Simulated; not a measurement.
# H_C in SiC (P6_3mc), charge +3

How does the lattice of SiC (P6_3mc) respond to H_C at charge +3, and which states lie at the filling edge? The model is a cell of 108 host atoms with 1 C taken out and 1 H put in.

Calculated with an electronic-structure code; plane-wave PAW DFT, r2SCAN; relaxation and single points of a defect supercell at fixed charge in a uniform background.

### 1. Starting point

The cell holds 108 atoms: 54 Si, 53 C and 1 H. Its edges and angles: a = 9.236 Å, b = 9.236 Å, c = 15.108 Å, α = 90.0°, β = 90.0°, γ = 120.0°. It derives from SiC (space group P6_3mc). Nearest the centre at fractional (0.556, 0.444, 0.542): H59 at 0.00 Å, Si89 at 1.89 Å, Si53 at 1.89 Å, Si101 at 1.89 Å, Si51 at 1.89 Å, C23 at 3.08 Å, C47 at 3.08 Å, C11 at 3.08 Å. The cell carries charge +3.

The host's dielectric constants go in as inputs: (7.09, 7.09, 7.35) for the electrons alone, (10.43, 10.43, 10.95) with the ions, computed on the host (DFPT, PBEsol, on the r2SCAN cell), and a cell off the functional's own equilibrium shifts the ionic part.

The cell's shortest repeat is 9.2 Å.

### 2. Relaxing the atoms, r2SCAN

Random displacements of about 0.05 Å break the site symmetry at the start, so that the relaxation can reach a distorted minimum if there is one. Forces are taken at one point at (¼, ¼, ¼). The cell holds 3 electrons fewer than the neutral one, with a uniform background that keeps it neutral on the whole.

The input, qp3.relax/input.yaml:

```yaml
crystal:
  lattice:
    - [9.23599493, 0.0, 0.0]
    - [-4.61799746, 7.99860624, 0.0]
    - [0.0, 0.0, 15.1078644]
  atoms:
    - { symbol: Si, position: [0.11111111, 0.22222222, 0.8329854] }
    - { symbol: Si, position: [0.22222222, 0.11111111, 0.3329854] }
    - { symbol: Si, position: [0.22222222, 0.11111111, 0.66650102] }
[... 1 atom line left out ...]
    - { symbol: Si, position: [0.0, 0.0, 0.49972248] }
[... 3 atom lines left out ...]
    - { symbol: C, position: [0.11111111, 0.22222222, 0.70799668] }
[... 1 atom line left out ...]
    - { symbol: C, position: [0.22222222, 0.11111111, 0.54152848] }
[... 2 atom lines left out ...]
    - { symbol: Si, position: [0.22222222, 0.44444444, 0.3329854] }
    - { symbol: Si, position: [0.22222222, 0.44444444, 0.66650102] }
[... 1 atom line left out ...]
    - { symbol: Si, position: [0.0, 0.33333333, 0.49972248] }
[... 5 atom lines left out ...]
    - { symbol: C, position: [0.22222222, 0.44444444, 0.54152848] }
[... 5 atom lines left out ...]
    - { symbol: Si, position: [0.0, 0.66666667, 0.49972248] }
[... 2 atom lines left out ...]
    - { symbol: C, position: [0.0, 0.66666667, 0.37436694] }
[... 4 atom lines left out ...]
    - { symbol: Si, position: [0.44444444, 0.22222222, 0.8329854] }
    - { symbol: Si, position: [0.55555556, 0.11111111, 0.3329854] }
    - { symbol: Si, position: [0.55555556, 0.11111111, 0.66650102] }
[... 1 atom line left out ...]
    - { symbol: Si, position: [0.33333333, 0.0, 0.49972248] }
[... 2 atom lines left out ...]
    - { symbol: C, position: [0.33333333, 0.0, 0.37436694] }
    - { symbol: C, position: [0.44444444, 0.22222222, 0.70799668] }
[... 1 atom line left out ...]
    - { symbol: C, position: [0.55555556, 0.11111111, 0.54152848] }
[... 1 atom line left out ...]
    - { symbol: Si, position: [0.44444444, 0.55555556, 0.8329854] }
    - { symbol: Si, position: [0.55555556, 0.44444444, 0.3329854] }
    - { symbol: Si, position: [0.55555556, 0.44444444, 0.66650102] }
[... 1 atom line left out ...]
    - { symbol: Si, position: [0.33333333, 0.33333333, 0.49972248] }
[... 2 atom lines left out ...]
    - { symbol: C, position: [0.33333333, 0.33333333, 0.37436694] }
    - { symbol: C, position: [0.44444444, 0.55555556, 0.70799668] }
[... 1 atom line left out ...]
    - { symbol: H, position: [0.55555556, 0.44444444, 0.54152848] }
[... 2 atom lines left out ...]
    - { symbol: Si, position: [0.55555556, 0.77777778, 0.3329854] }
    - { symbol: Si, position: [0.55555556, 0.77777778, 0.66650102] }
[... 1 atom line left out ...]
    - { symbol: Si, position: [0.33333333, 0.66666667, 0.49972248] }
[... 2 atom lines left out ...]
    - { symbol: C, position: [0.33333333, 0.66666667, 0.37436694] }
[... 2 atom lines left out ...]
    - { symbol: C, position: [0.55555556, 0.77777778, 0.54152848] }
[... 5 atom lines left out ...]
    - { symbol: Si, position: [0.66666667, 0.0, 0.49972248] }
[... 3 atom lines left out ...]
    - { symbol: C, position: [0.77777778, 0.22222222, 0.70799668] }
[... 3 atom lines left out ...]
    - { symbol: Si, position: [0.77777778, 0.55555556, 0.8329854] }
    - { symbol: Si, position: [0.88888889, 0.44444444, 0.3329854] }
    - { symbol: Si, position: [0.88888889, 0.44444444, 0.66650102] }
[... 1 atom line left out ...]
    - { symbol: Si, position: [0.66666667, 0.33333333, 0.49972248] }
[... 2 atom lines left out ...]
    - { symbol: C, position: [0.66666667, 0.33333333, 0.37436694] }
    - { symbol: C, position: [0.77777778, 0.55555556, 0.70799668] }
[... 1 atom line left out ...]
    - { symbol: C, position: [0.88888889, 0.44444444, 0.54152848] }
[... 2 atom lines left out ...]
    - { symbol: Si, position: [0.88888889, 0.77777778, 0.3329854] }
    - { symbol: Si, position: [0.88888889, 0.77777778, 0.66650102] }
[... 1 atom line left out ...]
    - { symbol: Si, position: [0.66666667, 0.66666667, 0.49972248] }
[... 2 atom lines left out ...]
    - { symbol: C, position: [0.66666667, 0.66666667, 0.37436694] }
    - { symbol: C, position: [0.77777778, 0.88888889, 0.70799668] }
[... 1 atom line left out ...]
    - { symbol: C, position: [0.88888889, 0.77777778, 0.54152848] }
    - { symbol: C, position: [0.77777778, 0.88888889, 0.04152848] }
  host:
    repeats: [3, 3, 1]
    atoms:
      - { symbol: Si, position: [0.33333333, 0.66666667, 0.8329854] }
      - { symbol: Si, position: [0.66666667, 0.33333333, 0.3329854] }
      # ... 10 more atoms of the perfect host
total_charge: 3
basis:
  ecutwfc: 500
  xc_grid: 2
hamiltonian:
  xc: r2scan
  pseudopotentials: { kind: paw, paw: { folder: soft_1 } }
kpoints:
  mp_grid: { grid: [1, 1, 1], shift: [0.25, 0.25, 0.25] }
scf:
  occupations: { method: fixed }
  max_iter: 100
output:
  forces: true
  charged_corrections:
    epsilon: [7.09, 7.09, 7.35]
    static_epsilon: [10.43, 10.43, 10.95]
    defect_position: [0.555556, 0.444444, 0.541528]
relax:
  f_tol: 0.02
  max_steps: 80
  random_displacement: { amplitude: 0.05, seed: 4021 }
checkpoint:
  write: "../qp3.relax.run"
  compress: false
  write_wavefunctions: true
  write_every: 100000
```

Command:

```bash
dft run input.yaml --threads 4 --pin off --max-ram 15073MiB --backend cpu --events-out ev --progress --plain --runs-dir out
```

Numbers of over 12 decimals in the logs are rounded to 6 here.

The program printed:

```text
[... repeated set-up lines and file paths are left out, and long positions are rounded to six places ...]
Engine: dft, aarch64-unknown-linux-gnu
Pseudopotentials: kind: paw
Pseudopotential: Si, paw, valence charge 4, recommended cutoff 500 eV (meta_gga), soft_1/Si.paw
Pseudopotential: C, paw, valence charge 4, recommended cutoff 500 eV (meta_gga), soft_1/C.paw
Pseudopotential: H, paw, valence charge 1, recommended cutoff 500 eV (meta_gga), soft_1/H.paw
Functional definition: r2SCAN
  parameter k0 = 0.174
  parameter k1 = 0.065
  parameter a1 = 4.9479
  exchange = r2scan_x(k0 = k0, k1 = k1, a1 = a1)
  correlation = r2scan_c
Crystal: 108 atoms, lattice volume = 1116.095 Å³
Basis set: ecut = 500 eV, 28399 PW (Γ), exchange–correlation on 144×144×240 points (8 copies of the dense FFT grid, shifted against one another)
Bands: 321, of which v1, the nominal top of the filled ones, is band 213 counted from 1 (212 counted from 0)
Symmetry: 1 space group operations
k-points: 1
Non-local potential: Si, projectors of the file, l = 0: 2, l = 1: 2, l = 2: 1
Non-local potential: C, projectors of the file, l = 0: 2, l = 1: 2, l = 2: 1
Non-local potential: H, projectors of the file, l = 0: 2, l = 1: 1
PAW form: soft (Blöchl's): semilocal exchange-correlation on the pseudo side does not see the compensation charge
PAW frozen core: Si, regenerated for the run's functional (the file was generated under x = pbe(κ = 0.804, μ = 0.219515), c = pbe(β = 0.066725))
PAW frozen core: C, regenerated for the run's functional (the file was generated under x = pbe(κ = 0.804, μ = 0.219515), c = pbe(β = 0.066725))
PAW one-centre angular grid: Si, 302 points (default); XC on 160 Gauss nodes
PAW one-centre angular grid: C, 302 points (default); XC on 219 of its mesh's 2255 points in the sphere
PAW one-centre angular grid: H, 302 points (default); XC on 160 Gauss nodes
Initial density: superposition of atomic densities (chi_scale 0.1, normalization cell, long waves kept (reshape's long-wave potential 0.14 eV rms))
Initial wavefunctions: pseudopotential atomic-orbital guess
Functional: x = r2scan, c = r2scan; τ floored in thin density (d = 2e-4 eV/Å³)
SCF iter   1: F=—  HF=-47986.022108 eV  |F-HF|=—  |Δ(HF+E_count)|=         —  Δρ=1.36e-1  dr2=2.70e2  dr2_τ=2.76e1  ethr=3.10e-3  ⟨swp⟩=5.0  Hψ=1103  notcnv=0  defer=105
preconditioner: auto → Resta (q_TF=auto, 2.324 Å⁻¹)  ε∞=3.8  [insulator: Δε(μ)=3.140 eV  Ē_g=13.604 eV  n_scr=244 (ndim 8)  ℏωp=22.9 eV  f_vac=0.000  ε∞_Penn≈3.8]
SCF iter   2: F=—  HF=-47918.865073 eV  |F-HF|=—  |Δ(HF+E_count)|=    6.72e1  Δρ=4.84e-2  dr2=2.42e1  dr2_τ=3.17e0  ethr=3.10e-3  ⟨swp⟩=4.0  Hψ=672  notcnv=0  defer=106
SCF iter   3: F=—  HF=-47920.643099 eV  |F-HF|=—  |Δ(HF+E_count)|=    1.78e0  Δρ=1.95e-2  dr2=2.85e0  dr2_τ=8.38e-2  ethr=3.10e-3  ⟨swp⟩=3.0  Hψ=493  notcnv=0  defer=105
SCF iter   4: F=—  HF=-47921.235426 eV  |F-HF|=—  |Δ(HF+E_count)|=   5.92e-1  Δρ=2.51e-3  dr2=1.82e-1  dr2_τ=7.65e-3  ethr=6.69e-4  ⟨swp⟩=3.0  Hψ=544  notcnv=0  defer=106
SCF iter   5: F=—  HF=-47921.248495 eV  |F-HF|=—  |Δ(HF+E_count)|=   1.31e-2  Δρ=2.04e-3  dr2=4.31e-1  dr2_τ=2.31e-3  ethr=4.27e-5  ⟨swp⟩=3.0  Hψ=385  notcnv=0  defer=106
SCF iter   6: F=—  HF=-47921.230060 eV  |F-HF|=—  |Δ(HF+E_count)|=   1.84e-2  Δρ=8.43e-4  dr2=6.57e-2  dr2_τ=4.24e-4  ethr=4.27e-5  ⟨swp⟩=3.0  Hψ=342  notcnv=0  defer=106
SCF iter   7: F=—  HF=-47921.224837 eV  |F-HF|=—  |Δ(HF+E_count)|=   5.22e-3  Δρ=2.37e-4  dr2=3.39e-3  dr2_τ=1.77e-5  ethr=1.54e-5  ⟨swp⟩=3.0  Hψ=224  notcnv=0  defer=106
SCF iter   8: F=—  HF=-47921.224162 eV  |F-HF|=—  |Δ(HF+E_count)|=   6.76e-4  Δρ=7.02e-5  dr2=1.24e-4  dr2_τ=6.01e-6  ethr=7.96e-7  ⟨swp⟩=3.0  Hψ=483  notcnv=0  defer=106
SCF iter   9: F=—  HF=-47921.224151 eV  |F-HF|=—  |Δ(HF+E_count)|=   1.02e-5  Δρ=2.30e-5  dr2=2.83e-5  dr2_τ=4.25e-7  ethr=2.91e-8  ⟨swp⟩=2.0  Hψ=422  notcnv=0  defer=106
SCF iter  10: F=-47921.224148 eV  HF=-47921.224150 eV  |F-HF|=2.28e-6  |Δ(HF+E_count)|=   1.50e-6  Δρ=7.70e-6  dr2=2.73e-6  dr2_τ=5.78e-8  ethr=2.35e-9  ⟨swp⟩=4.0  Hψ=871  notcnv=0
SCF 1 converged in 10 iterations: F = -47921.224148 eV  dr2 = 2.73e-6
  greatest PAW one-centre occupation: 0.673 electrons in one spin orbital (limit 2), on the C atom at site 70 (counted from 0), in its partial waves of l = 0
relax step   1: F+E_penalty+E_count = -47921.22414761 eV  Δ(F+E_penalty+E_count) = +0.000e0 eV  max|allowed force component| = 3.219e0 eV/Å  Δτ_max = 0.0000 Å  (10 SCF iters, dr2 threshold 1.00e-5 eV, accepted)
[... the SCF cycles and remarks between the steps are left out from here to the last step ...]
relax step   2: F+E_penalty+E_count = -47925.60779212 eV  Δ(F+E_penalty+E_count) = -4.384e0 eV  max|allowed force component| = 1.845e0 eV/Å  Δτ_max = 0.1956 Å  (6 SCF iters, dr2 threshold 1.00e-4 eV, accepted)
relax step   3: F+E_penalty+E_count = -47926.81199311 eV  Δ(F+E_penalty+E_count) = -1.204e0 eV  max|allowed force component| = 3.848e-1 eV/Å  Δτ_max = 0.0857 Å  (6 SCF iters, dr2 threshold 1.00e-4 eV, accepted)
relax step   4: F+E_penalty+E_count = -47926.87522701 eV  Δ(F+E_penalty+E_count) = -6.323e-2 eV  max|allowed force component| = 2.740e-1 eV/Å  Δτ_max = 0.0637 Å  (5 SCF iters, dr2 threshold 9.26e-6 eV, accepted)
relax step   5: F+E_penalty+E_count = -47926.89159114 eV  Δ(F+E_penalty+E_count) = -1.636e-2 eV  max|allowed force component| = 1.916e-1 eV/Å  Δτ_max = 0.0766 Å  (5 SCF iters, dr2 threshold 4.69e-6 eV, accepted)
relax step   6: F+E_penalty+E_count = -47926.91505641 eV  Δ(F+E_penalty+E_count) = -2.347e-2 eV  max|allowed force component| = 2.468e-1 eV/Å  Δτ_max = 0.1957 Å  (5 SCF iters, dr2 threshold 1.80e-5 eV, accepted)
relax step   7: F+E_penalty+E_count = -47926.93523158 eV  Δ(F+E_penalty+E_count) = -2.018e-2 eV  max|allowed force component| = 2.334e-1 eV/Å  Δτ_max = 0.0653 Å  (4 SCF iters, dr2 threshold 2.98e-5 eV, accepted)
relax step   8: F+E_penalty+E_count = -47926.95120938 eV  Δ(F+E_penalty+E_count) = -1.598e-2 eV  max|allowed force component| = 1.170e-1 eV/Å  Δτ_max = 0.1077 Å  (4 SCF iters, dr2 threshold 4.87e-5 eV, accepted)
relax step   9: F+E_penalty+E_count = -47926.95316547 eV  Δ(F+E_penalty+E_count) = -1.956e-3 eV  max|allowed force component| = 1.009e-1 eV/Å  Δτ_max = 0.0452 Å  (5 SCF iters, dr2 threshold 3.44e-6 eV, accepted)
relax step  10: F+E_penalty+E_count = -47926.95670956 eV  Δ(F+E_penalty+E_count) = -3.544e-3 eV  max|allowed force component| = 2.114e-2 eV/Å  Δτ_max = 0.0303 Å  (4 SCF iters, dr2 threshold 2.56e-6 eV, accepted)
relax step  11: F+E_penalty+E_count = -47926.95683571 eV  Δ(F+E_penalty+E_count) = -1.262e-4 eV  max|allowed force component| = 2.270e-2 eV/Å  Δτ_max = 0.0144 Å  (5 SCF iters, accepted)
SCF iter   1: F=—  HF=-47926.957438 eV  |F-HF|=—  |Δ(HF+E_count)|=         —  Δρ=1.54e-4  dr2=2.90e-4  dr2_τ=1.67e-5  ethr=6.08e-7  ⟨swp⟩=5.0  Hψ=612  notcnv=0  defer=106
SCF iter   2: F=—  HF=-47926.957395 eV  |F-HF|=—  |Δ(HF+E_count)|=   4.30e-5  Δρ=8.29e-5  dr2=7.16e-5  dr2_τ=4.60e-7  ethr=6.81e-8  ⟨swp⟩=2.0  Hψ=330  notcnv=0  defer=102
SCF iter   3: F=—  HF=-47926.956944 eV  |F-HF|=—  |Δ(HF+E_count)|=   4.51e-4  Δρ=8.76e-6  dr2=8.91e-7  dr2_τ=6.56e-8  ethr=1.68e-8  ⟨swp⟩=2.0  Hψ=328  notcnv=0  defer=100
SCF iter   4: F=-47926.956944 eV  HF=-47926.956944 eV  |F-HF|=2.28e-9  |Δ(HF+E_count)|=   2.58e-7  Δρ=2.80e-6  dr2=9.73e-8  dr2_τ=8.45e-9  ethr=2.35e-11  ⟨swp⟩=5.0  Hψ=1124  notcnv=0
SCF 12 converged in 4 iterations: F = -47926.956944 eV  dr2 = 9.73e-8
relax step  12: F+E_penalty+E_count = -47926.95694449 eV  Δ(F+E_penalty+E_count) = -1.088e-4 eV  max|allowed force component| = 5.702e-3 eV/Å  Δτ_max = 0.0076 Å  (4 SCF iters, accepted)
NSCF: frozen V_eff on 1 k-points
the band table was solved once a step of the walk had ended and its energy, with any forces and stress, was formed, with the checks that follow a solve (1688 applications of the Hamiltonian). They found nothing against the state; [...]
iter 1 solved again at ethr=2.29e-11 eV; its pass at ethr=3.10e-3 eV (dr2=9.74e-8 eV) is discarded
SCF iter   1: F=—  HF=-47926.956944 eV  |F-HF|=—  |Δ(HF+E_count)|=         —  Δρ=2.80e-6  dr2=9.73e-8  dr2_τ=8.44e-9  ethr=2.29e-11  ⟨swp⟩=1.0  Hψ=894  notcnv=0
SCF iter   2: F=-47926.956945 eV  HF=-47926.956945 eV  |F-HF|=1.48e-8  |Δ(HF+E_count)|=   1.50e-8  Δρ=1.54e-6  dr2=2.58e-8  dr2_τ=7.40e-10  ethr=2.28e-11  ⟨swp⟩=3.0  Hψ=751  notcnv=0
SCF 13 converged in 2 iterations: F = -47926.956945 eV  dr2 = 2.58e-8
NSCF: frozen V_eff on 1 k-points
the band table was solved once a step of the walk had ended and its energy, with any forces and stress, was formed, with the checks that follow a solve (1035 applications of the Hamiltonian). They found nothing against the state; [...]
SCF converged after 2 iterations
Free energy (F): -47926.956945 eV
Harris-Foulkes:  -47926.956945 eV  (|F-HF|=1.48e-8)
Internal energy: -47926.956945 eV  (E = F + TS)
E sigma→0 (E₀):  -47926.956945 eV
Fermi energy:    9.118430 eV
--- Per-component energies (eV) ---
  E_band       = 1311.576037
  E_kinetic    = 7083.192640
  E_local      = -5286.566011  (includes V_loc(G=0)·N_el)
  E_nonlocal   = 2349.390502
  E_hartree    = 1816.844104
  E_xc         = -5407.263182
  E_vxc        = -6264.286749  (∫ρ·V_xc dr)
  E_paw        = -33370.530290  (= ΣΔE_a)
  E_vpaw       = -494.846060  (= ΣTr[D̂ρ^β])
  E_aug_tail   = 0.000727  (compensation charges beyond the density's cutoff)
  E_vtau       = 291.003302  (kinetic-family band-sum trace: ∫τ·v_τ [+ j·A + Jᵃ·Aᵃ] dr)
  E_ewald      = -15106.585031
  E_core_change = -5.440403  (= ΣΔE_core)
  E_smearing   = -0.000000  (= −TS)
  E_closure    = -0.000000  (closes the sum)
  E_deformation_potential = 53.998266  (in the stress; not in F)
  Σ components = -47926.956945   (vs F -47926.956945, Δ=0.00e0)
--- Forces (eV/Å), atoms counted from 1 ---
  atom   1  Si    -0.00036031    -0.00019604    -0.00036062
  atom   2  Si     0.00079830    -0.00161295    -0.00102256
  [... 8 atoms left out ...]
  atom  11  C      0.00160485     0.00165892    -0.00004018
  [... 11 atoms left out ...]
  atom  23  C      0.00128830    -0.00009279    -0.00005868
  [... 23 atoms left out ...]
  atom  47  C     -0.00177223     0.00147538    -0.00038502
  [... 3 atoms left out ...]
  atom  51  Si    -0.00018194     0.00122579    -0.00003833
  [... 1 atom left out ...]
  atom  53  Si    -0.00302092    -0.00127151    -0.00119317
  [... 5 atoms left out ...]
  atom  59  H     -0.00004871     0.00159325    -0.00040236
  [... 11 atoms left out ...]
  atom  71  C     -0.00078394     0.00202167    -0.00013103
  [... 17 atoms left out ...]
  atom  89  Si     0.00461504    -0.00255324    -0.00186065
  [... 11 atoms left out ...]
  atom 101  Si     0.00132509    -0.00566962     0.00155825
  [... 5 atoms left out ...]
  atom 107  C      0.00063458     0.00189737    -0.00078328
  [... 1 atom left out ...]
  max |Σ_I F_I| component: 4.19e-2 eV/Å
--- Charged-cell corrections in eV (Makov–Payne, q = +3.000 e, ε = [10.430, 10.430, 10.950]) ---
  F (periodic)     = -47926.956945  (uncorrected; the corrections below are reported, never added to it)
  E_corr1          = +1.498704  (monopole, q²α_M/2ε̄L, of the cell on which ε is isotropic)
  F Makov-Payne    = -47925.458240  (F + E_corr1; no measured alignment; for a localised charge, not one spread in a band: unchecked)
  no potential alignment in this run, which stands beside a crystal: run the host's input off dft write-host-input, and read the two finished runs by dft place-levels (neither reads a slab, a wire or a sheet, whose cell leaves a vacuum)
--- Band table (eV) ---
  k-point 0: bands = ["-6.6095", "-6.1971", "-6.1398", "-6.0591", [... 313 left out ...] "18.0045", "18.0409", "18.0826", "18.1108"]
--- Relaxed structure (12 steps of the walk, 12 accepted, 0 SCFs on fresh bases) ---
  F+E_penalty+E_count = -47926.95694449 eV   max|allowed force component| = 5.702e-3 eV/Å
  atoms:
    - { symbol: Si, position: [0.111282, 0.221588, 0.834231] }
    - { symbol: Si, position: [0.221473, 0.108421, 0.330729] }
    [... 8 atoms left out ...]
    - { symbol: C, position: [0.223430, 0.111250, 0.542206] }
    [... 11 atoms left out ...]
    - { symbol: C, position: [0.224939, 0.446911, 0.542395] }
    [... 23 atoms left out ...]
    - { symbol: C, position: [0.554108, 0.111760, 0.542246] }
    [... 3 atoms left out ...]
    - { symbol: Si, position: [0.556719, 0.444053, 0.688763] }
    [... 1 atom left out ...]
    - { symbol: Si, position: [0.297676, 0.315443, 0.492277] }
    [... 5 atoms left out ...]
    - { symbol: H, position: [0.575340, 0.426945, 0.531811] }
    [... 11 atoms left out ...]
    - { symbol: C, position: [0.554070, 0.776107, 0.542351] }
    [... 17 atoms left out ...]
    - { symbol: Si, position: [0.674765, 0.326347, 0.495901] }
    [... 11 atoms left out ...]
    - { symbol: Si, position: [0.685172, 0.702762, 0.492315] }
    [... 5 atoms left out ...]
    - { symbol: C, position: [0.889543, 0.777336, 0.542212] }
    [... 1 atom left out ...]
```

Wall time 4.5 min (4 threads of Arm Neoverse V2, shared host); peak memory 2.9 GiB.

Relaxation path:

```
step  energy less that of the first step (eV)  largest force component (eV/Å)
   1                                   0.0000                          3.2193
   2                                  -4.3836                          1.8455
   3                                  -5.5878                          0.3848
   4                                  -5.6511                          0.2740
   5                                  -5.6674                          0.1916
   6                                  -5.6909                          0.2468
   7                                  -5.7111                          0.2334
   8                                  -5.7271                          0.1170
   9                                  -5.7290                          0.1009
  10                                  -5.7326                          0.0211
  11                                  -5.7327                          0.0227
  12                                  -5.7328                          0.0057
```

The atoms that moved most (Å, from the sites as typed, ahead of the random displacement, the mean shift of all atoms taken out):

```csv
atom,dx,dy,dz,length
Si51,0.007,-0.005,0.337,0.337
H59,0.258,-0.141,-0.146,0.329
Si53,-0.252,-0.145,-0.111,0.311
Si101,-0.001,0.287,-0.111,0.308
Si89,0.102,-0.057,-0.057,0.130
Si37,0.006,-0.013,0.060,0.061
Si85,0.014,0.002,0.059,0.061
Si49,0.000,0.000,0.060,0.060
```

The largest force component ends at 0.0057 eV/Å, within the tolerance of 0.02 eV/Å. The energy fell by 5.73 eV, counted from the randomly displaced start.

Neighbours of H59 at the end:

```csv
atom,distance (Å)
Si89,1.689
Si101,2.300
Si53,2.314
Si51,2.388
C92,2.796
C95,2.817
C47,2.823
Si50,3.036
C104,3.077
C56,3.084
C107,3.087
```

[end of part 1 of 2]

[Logs are printed without paths, hosts, clocks, repeated set-up lines and the standing remarks that a program may print on its own settings, such as how far it seeks lower states.]

[Hosts, paths, dates, database ids (printed as entryN), source tags and the programs' standing remarks are cut or masked in the printed files.]

[A defect's name tells the site on which it was built; relaxed atoms can leave that site.]

[For some hosts the program warned that the k-mesh of the response run may be too coarse for force constants and the static dielectric constant; such warnings are not shown here.]
